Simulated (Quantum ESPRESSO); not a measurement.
RbHO (P2_1/m), O K edge of atom 3, with 1 H at 0.97 Å, 1 Rb at 2.78 Å, 4 Rb at 2.91 to 3.02 Å and 1 Rb at 3.31 Å (7-fold, site symmetry m). Method: Quantum ESPRESSO XSpectra, PBEsol, full core hole (charged cell), 12-atom cell with 5.9 Å between holes, 4×4×4 k points, dipole transitions, Lorentzian half width 0.3 eV up to 4 eV, rising linearly to 2.5 eV at 25 eV (counted from xe0, 1.2 eV below the zero used here).

```xyz
6
Lattice="4.1724 0.0000 0.0000 0.0000 4.1562 0.0000 -1.4557 0.0000 5.7717" Properties=species:S:1:pos:R:3 pbc="T T T"
Rb    2.4131    3.1172    4.1078
Rb    0.3036    1.0391    1.6639
O     2.4645    3.1172    1.3281
O     0.2522    1.0391    4.4436
H     2.0656    3.1172    0.4482
H     0.6511    1.0391    5.3235
```

Energy from the lowest empty level; a common scale on which the isotropic spectrum has a mean of 1 over the first 20 eV.

```csv
E (eV),curve 1,curve 2,curve 3
-2.0,0.09,0.04,0.02
-1.5,0.12,0.05,0.03
-1.0,0.18,0.06,0.03
-0.5,0.29,0.10,0.04
0.0,0.62,0.18,0.06
0.5,1.72,0.45,0.10
1.0,4.27,1.02,0.15
1.5,3.42,0.86,0.20
2.0,1.42,0.62,0.43
2.5,1.95,1.25,1.23
3.0,1.51,1.60,1.52
3.5,1.54,1.44,1.31
4.0,1.49,1.14,1.14
4.5,1.35,0.88,0.92
5.0,1.42,1.07,0.90
5.5,1.60,1.34,1.11
6.0,1.64,1.29,1.19
6.5,1.49,1.12,1.09
7.0,1.36,1.02,0.99
7.5,1.35,0.99,0.84
8.0,1.46,1.05,0.73
8.5,1.52,1.03,0.66
9.0,1.43,0.91,0.61
9.5,1.27,0.81,0.59
10.0,1.13,0.75,0.60
10.5,1.03,0.72,0.66
11.0,0.98,0.70,0.72
11.5,0.96,0.69,0.76
12.0,0.94,0.70,0.78
12.5,0.93,0.72,0.78
13.0,0.93,0.74,0.77
13.5,0.93,0.77,0.78
14.0,0.93,0.81,0.80
14.5,0.95,0.85,0.83
15.0,0.97,0.89,0.84
15.5,0.99,0.91,0.85
16.0,0.99,0.90,0.83
16.5,0.98,0.86,0.80
17.0,0.95,0.82,0.77
17.5,0.92,0.78,0.74
18.0,0.89,0.75,0.72
18.5,0.85,0.73,0.71
19.0,0.83,0.72,0.70
19.5,0.80,0.71,0.70
20.0,0.79,0.71,0.70
20.5,0.77,0.70,0.71
21.0,0.76,0.71,0.72
21.5,0.75,0.71,0.72
22.0,0.74,0.71,0.73
22.5,0.72,0.72,0.73
23.0,0.71,0.72,0.73
23.5,0.70,0.72,0.73
24.0,0.69,0.71,0.72
24.5,0.69,0.71,0.72
25.0,0.68,0.70,0.71
25.5,0.67,0.69,0.70
26.0,0.66,0.68,0.68
26.5,0.66,0.67,0.67
27.0,0.65,0.66,0.66
27.5,0.64,0.66,0.64
28.0,0.63,0.65,0.63
28.5,0.62,0.64,0.62
29.0,0.61,0.63,0.61
29.5,0.60,0.62,0.60
30.0,0.59,0.61,0.59
30.5,0.58,0.61,0.58
31.0,0.58,0.60,0.57
31.5,0.57,0.60,0.57
32.0,0.57,0.59,0.57
```

Q: The curves are for the electric vector along different Cartesian axes of the cell as given, averaged over the symmetry-equivalent atoms. Which is which?

Curve 1: along z, main maxima 1.2 eV (5.05), 2.5 eV (1.95) and 5.8 eV (1.66). Curve 2: along x, main maxima 1.2 eV (1.19), 3.2 eV (1.69) and 5.7 eV (1.36). Curve 3: along y, main maxima 2.9 eV (1.53), 5.8 eV (1.20) and 15.3 eV (0.85). A K edge sees empty p states on the absorber. Each direction probes the empty orbitals that point along it. The holes are only 5.9 Å apart, so the shape is probably not converged with cell size; no larger cell was run here. Lifetime broadening is put in by hand, and intensities beyond about 20 eV depend on it and on the partial waves; weight that the partial waves miss at high energy is lost.

Wall times of the underlying runs (PBEsol, RbHO, cutoff 50 Ry), on shared hosts:

| program | run | atoms | k-mesh | core hole | hardware | wall time |
| --- | --- | --- | --- | --- | --- | --- |
| Quantum ESPRESSO's pw.x | SCF | 6 | 7×7×5 | – | 4 MPI ranks of Intel Xeon Platinum 8259CL at 2.50GHz (Skylake/Cascade Lake) | 52 s |
| Quantum ESPRESSO's pw.x | SCF | 12 | 3×3×3 | FCH | 4 MPI ranks of Intel Xeon Platinum 8259CL at 2.50GHz (Skylake/Cascade Lake) | 53 s |
| Quantum ESPRESSO's xspectra.x | a stored spectrum broadened anew | 12 | 4×4×4 | FCH | 1 thread of Intel Xeon Platinum 8259CL at 2.50GHz (Skylake/Cascade Lake) | 4.7 s |

Each time is that of one step. Some steps read the files of earlier runs, which need not all be listed here.

[Banner, clock and machine lines of the logs are left out without a mark of their own.]

[Logs are printed without paths, hosts, clocks, repeated set-up lines and the standing remarks that a program may print on its own settings, such as how far it seeks lower states.]

[Hosts, paths, dates, database ids (printed as entryN), source tags and the programs' standing remarks are cut or masked in the printed files.]

[Lists of maxima count a maximum above −3 eV only where it reaches 4 % of the highest in the window and stands out from its surroundings by 2 % of it (1.5 % where it reaches 55 %); shoulders and weaker maxima are passed over, and of the rest the first, up to two pre-edge ones and the few strongest are named.]

[This study's Quantum ESPRESSO runs used version 7.5.]
